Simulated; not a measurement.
# B_i (void) (0) in a 72-atom cell of MgF2 (P4_2/mnm), part 2 of 2

How does the lattice of MgF2 (P4_2/mnm) respond to B_i (void) at charge 0, and which states lie at the filling edge? The model is a cell of 72 host atoms with 1 B put in.

Plane-wave PAW DFT, PBEsol; relaxation and single points of a defect supercell.

So far: Set-up; Geometry, PBEsol.

### 3. Single point

Level of this step: plane-wave PAW DFT, PBEsol; single point of a neutral defect supercell on the structure relaxed with PBEsol; PAW set soft_1.

Defect states can disperse in a cell of this size, so the energy is taken again at a 2×2×2 shifted mesh, on the relaxed structure. This run also reports how far each state near the gap is spread, and the spin density at the nuclei.

The sampling is now a 2×2×2 shifted mesh.

The input, q0_M1.point/input.yaml:

```yaml
crystal:
  checkpoint: "../q0_M1.relax.run"
  host: checkpoint
basis:
  ecutwfc: 420
  xc_grid: 2
hamiltonian:
  xc: pbesol
  pseudopotentials: { kind: paw, paw: { folder: soft_1 }, xc_functional: pbe }
kpoints:
  mp_grid: { grid: [2, 2, 2], shift: [0.5, 0.5, 0.5] }
magnetization:
  spin_polarized: true
  initial_magnetization: 1
  spin_locking: { lock_magnetization: hard }
scf:
  occupations: { method: fermi_dirac, width: 0.01 }
  max_iter: 100
output:
  forces: true
  eigenvalues: true
  charged_corrections:
    epsilon: [2.03, 2.03, 2.06]
    static_epsilon: [5.73, 5.73, 4.84]
    defect_position: [0.0, 0.25, 0.25]
  eigenstates: { localisation: true }
  populations: true
  efg: {}
checkpoint:
  read: "../q0_M1.relax.run"
  write: "../q0_M1.point.run"
  compress: false
  write_wavefunctions: false
  write_every: 100000
```

On the command line:

```console
> dft run input.yaml --threads 4 --pin off --max-ram 15073MiB --backend cpu --events-out ev --progress --plain --runs-dir out
```

Numbers of over 12 decimals in the logs are rounded to 6 here.

Log:

```text
[...]
crystal.checkpoint: the structure is that of <dir>, a `relax` run, at its step 13: its result, under pbesol at a charge of 0 e; 73 atoms read, 0 with a starting moment; crystal.structure_sha256 for this input is
[...]
Crystal: 73 atoms, lattice volume = 791.292 Å³
Basis set: ecut = 420 eV, 15483 PW (Γ), exchange–correlation on 128×128×128 points (8 copies of the dense FFT grid, shifted against one another)
Bands: 363, of which v1, the nominal top of the filled ones, is band 290 counted from 1 (289 counted from 0)
Symmetry: 1 space group operations
[...]
k-points: 4 of 8 (time reversal used)
[...]
Stability of the state it starts from, as read at its close in the collinear treatment: not read negative (Ritz values of 1 − χ₀K, real part plus size of imaginary part, from 1.0 to 1.5, by its mixing steps under no symmetry); [...]
Starting moments: Σ|m| = 1 μB on 73 of 73 sites; this step starts from the density that it was given
[...]
iter 1 solved again at ethr=4.93e-8 eV; its pass at ethr=3.10e-3 eV (dr2=2.85e-4 eV) is discarded
[...]
SCF iter   5: F=-84575.851169 eV  HF=-84575.851169 eV  |F-HF|=1.14e-9  |Δ(HF+E_count)|=   2.65e-8  Δρ=4.95e-7 (↑4.95e-7 ↓3.99e-7)  dr2=3.85e-9  dr2_m=2.74e-10  M=1.000 μB ∫|m|=1.064 μB  ethr=1.73e-11  ⟨swp⟩=3.1  Hψ=7042  notcnv=0
SCF 1 converged in 5 iterations: F = -84575.851169 eV  dr2 = 3.85e-9
[...]
SCF converged after 5 iterations
Magnetization: 1.0000 μB (290.0000 up, 289.0000 down)
Absolute magnetization: 1.0633 μB (∫|ρ↑−ρ↓|, with the PAW one-centre terms)
[...]
Per-site moments (μB) at R_I (Å): [(-0.000180425, 0.765050), (0.000271812, 0.816314), (-8.87449269365951e-5, 0.785787), [... 70 left out ...]
Free energy (F): -84575.851169 eV
[...]
Internal energy: -84575.851169 eV  (E = F + TS)
E sigma→0 (E₀):  -84575.851169 eV
Fermi energy:    8.723511 (↑ 8.918263, ↓ 7.693481) eV
[...]
--- Forces (eV/Å), atoms counted from 1 ---
  atom   1  Mg    -0.00809535     0.00041678     0.00033731
  atom   2  Mg     0.00133436     0.00220808     0.00202216
  [... 3 atoms left out ...]
  atom   6  F      0.00570444     0.00848548    -0.00832008
  [... 1 atom left out ...]
  atom   8  Mg    -0.00110653    -0.00178493    -0.00065047
  [... 2 atoms left out ...]
  atom  11  F      0.00263925     0.01124838     0.01377005
  [... 14 atoms left out ...]
  atom  26  Mg     0.00304538    -0.01034854    -0.00691969
  [... 10 atoms left out ...]
  atom  37  Mg     0.00975102     0.00285299     0.00149348
  [... 2 atoms left out ...]
  atom  40  F     -0.00081809    -0.00498239    -0.00145100
  [... 4 atoms left out ...]
  atom  45  F     -0.00489942     0.00103089     0.00330055
  atom  46  F      0.00151004    -0.00139822     0.00061395
  [... 26 atoms left out ...]
  atom  73  B     -0.01215507     0.00044503     0.00486823
  max |Σ_I F_I| component: 8.58e-6 eV/Å
--- PAW observables at the nuclei: V_zz in 10²¹ V/m², potentials from the cell's mean, atoms counted from 1 ---
  atom   1  Mg V_zz =    +1.310335   η = 0.8833   by run symmetry: allowed
            electrostatic potential = -1099.900684 V   contact ρ = 7791.011783 e/Å³   contact ρ_s (e/Å³): all electrons -0.014588, valence -0.014451
  [... 8 lines on atoms farther from the defect left out ...]
  atom   6  F  V_zz =   -10.286015   η = 0.9617   by run symmetry: allowed
[...]
atom   8  Mg V_zz =    -1.182317   η = 0.7729   by run symmetry: allowed
[...]
atom  11  F  V_zz =    +9.056313   η = 0.4138   by run symmetry: allowed
[...]
atom  26  Mg V_zz =    -1.906265   η = 0.2301   by run symmetry: allowed
[...]
atom  37  Mg V_zz =    -0.701385   η = 0.4245   by run symmetry: allowed
[...]
atom  40  F  V_zz =    -5.013831   η = 0.0808   by run symmetry: allowed
[...]
atom  45  F  V_zz =    -4.784772   η = 0.3717   by run symmetry: allowed
[...]
atom  46  F  V_zz =    -4.974227   η = 0.3376   by run symmetry: allowed
[...]
atom  73  B  V_zz =    -2.663989   η = 0.9809   by run symmetry: allowed
[...]
--- Band table (eV; the first three rows and the last of 8) ---
[...]
[... further k-points left out ...]
--- Löwdin populations: 73 sites ---
  site symbol       q [e]    m [muB]
     0     Mg      8.3541    -0.0014
     1     Mg      8.3482     0.0018
  [... 3 atoms left out ...]
     5      F      7.4282     0.0372
  [... 1 atom left out ...]
     7     Mg      8.3507    -0.0003
  [... 2 atoms left out ...]
    10      F      7.4851     0.0181
  [... 14 atoms left out ...]
    25     Mg      8.4138     0.0217
  [... 10 atoms left out ...]
    36     Mg      8.3989     0.0127
  [... 2 atoms left out ...]
    39      F      7.7567     0.0204
  [... 4 atoms left out ...]
    44      F      7.7642     0.0021
    45      F      7.7712     0.0000
  [... 26 atoms left out ...]
    72      B      3.5108     0.8314
  spilling = 0.004362 (of n_electrons = 579.000000)
```

The job ended after 3 min (4 threads of Arm Neoverse V1, shared host; peak memory 5.4 GiB; 11 min of CPU time).

Reading the cycles: dr2 is the Hartree energy of the density residual (eV), the measure of convergence; HF is the Harris–Foulkes estimate of the energy, which meets the free energy F at convergence.

Under PBEsol at a 2×2×2 shifted mesh the largest force component on this structure is 0.01 eV/Å.

From eigenstates.tsv, first k-point; energies on the run's zero. The participation number counts the atoms that a state is spread over, of 73; bands count from 0.

```tsv
spin	band	energy (eV)	occupation	participation	largest share on	share
down	283	2.082	1.00	16.5	F47	0.16
down	284	2.137	1.00	7.9	F45	0.29
down	285	2.153	1.00	19.3	F41	0.17
down	286	2.275	1.00	9.4	F45	0.22
down	287	2.323	1.00	14.8	F48	0.15
down	288	5.944	1.00	3.2	B73	0.53
down	289	9.430	0.00	5.0	B73	0.42
down	290	10.031	0.00	37.4	B73	0.12
down	291	10.605	0.00	26.4	B73	0.13
down	292	10.970	0.00	57.3	F6	0.03
down	293	11.336	0.00	52.6	F33	0.04
up	284	2.133	1.00	8.1	F45	0.29
up	285	2.150	1.00	19.4	F41	0.17
up	286	2.269	1.00	9.1	F45	0.23
up	287	2.317	1.00	15.9	F48	0.14
up	288	5.365	1.00	3.4	B73	0.52
up	289	8.001	1.00	2.9	B73	0.57
up	290	9.930	0.00	60.1	B73	0.04
up	291	10.488	0.00	20.3	B73	0.17
up	292	10.904	0.00	50.4	B73	0.06
up	293	11.315	0.00	53.0	F33	0.04
up	294	11.616	0.00	34.1	B73	0.12
```

Under PBEsol at the first k-point of a 2×2×2 shifted mesh, the highest filled state is spin up, spread over 3 of 73 atoms, and the lowest empty one, 1.43 eV above it, is spin down, spread over 5 of 73 atoms.

Valence electrons by atom (Löwdin), nearest atoms first, with the excess over far atoms of the same element, which can also hold differences between inequivalent host sites (the log counts sites from 0):

```tsv
atom	distance from the centre (Å)	electrons	excess
B73	0.58	3.511	-
F11	1.48	7.485	-0.291
F6	2.02	7.428	-0.348
F40	2.23	7.757	-0.019
Mg37	2.24	8.399	0.054
Mg8	2.49	8.351	0.006
Mg26	2.58	8.414	0.069
F45	2.60	7.764	-0.012
```

The largest moments in the atoms' spheres: B73 0.20, F6 0.04, F40 0.03, F11 0.02, Mg26 0.02, F12 0.02 μB.

Contact couplings A = (2/3) μ0 ge μB gN μN ρs / (2S h), for each element's most abundant magnetic isotope:

```tsv
atom	isotope	distance from the centre (Å)	contact spin density (e/Å³)	A (MHz)
F40	19F	2.23	0.558	348.0
F12	19F	3.00	0.414	258.2
F39	19F	2.97	0.186	116.0
F6	19F	2.02	0.112	69.9
F45	19F	2.60	-0.109	-68.2
B73	11B	0.58	0.290	61.6
F29	19F	4.02	0.0841	52.5
Mg26	25Mg	2.58	1.24	-50.5
F11	19F	1.48	0.0676	42.1
F5	19F	2.98	0.0384	23.9
```

From the caveats of place-levels on the PBEsol run of this state at a 2×2×2 shifted mesh, each cut to its opening words:

- charge 0 (1 μB): its displacements don't fall off away from the defect: farther atoms stand 0.056 Å off the host's places
- charge 0 (1 μB): flagged: stability check not made

### 4. Outcome

- charge: 0
- total moment: 1.00 μB, locked in the input
- energy gained in the first finished relaxation of this state as set up: 4.29 eV, from the start as set up
- largest displacement from the places given at the start: 0.76 Å
- neighbours of B73: F 1.52, F 1.63, Mg 2.25, Mg 2.50, Mg 2.63, F 2.67, F 2.72 Å
- highest filled state at the first k-point: spin up, spread over 3 of 73 atoms
- lowest empty state at the first k-point: 1.43 eV above it, spin down, spread over 5 of 73 atoms
- largest contact hyperfine coupling: 348 MHz (19F, F40)

**Reading.** At charge 0 the cell relaxes by 4.29 eV from its start (a figure that depends in part on that start) in its first finished relaxation; after the last one (PBEsol) atoms stand up to 0.76 Å from the places given at the start; at the first k-point the highest filled state is spread over 3 of 73 atoms and the lowest empty one lies 1.43 eV above it. place-levels (PBEsol) holds charge 0 at 1 μB, and puts (+1/0) at 5.56 eV and (0/−1) at 5.75 eV above the valence top, with a gap of 6.89 eV. The energy fell by 4.286 eV from the randomly displaced start; against the sites as typed, F45 ends farthest off, by 0.76 Å, once the mean shift is taken out. What this leaves open: PBEsol makes the gap too small and tends to spread out bound carriers.

[Logs are printed without paths, hosts, clocks, repeated set-up lines and the standing remarks that a program may print on its own settings, such as how far it seeks lower states.]

[Hosts, paths, dates, database ids (printed as entryN), source tags and the programs' standing remarks are cut or masked in the printed files.]

[A defect's name tells the site on which it was built; relaxed atoms can leave that site.]

[For some hosts the program warned that the k-mesh of the response run may be too coarse for force constants and the static dielectric constant; such warnings are not shown here.]
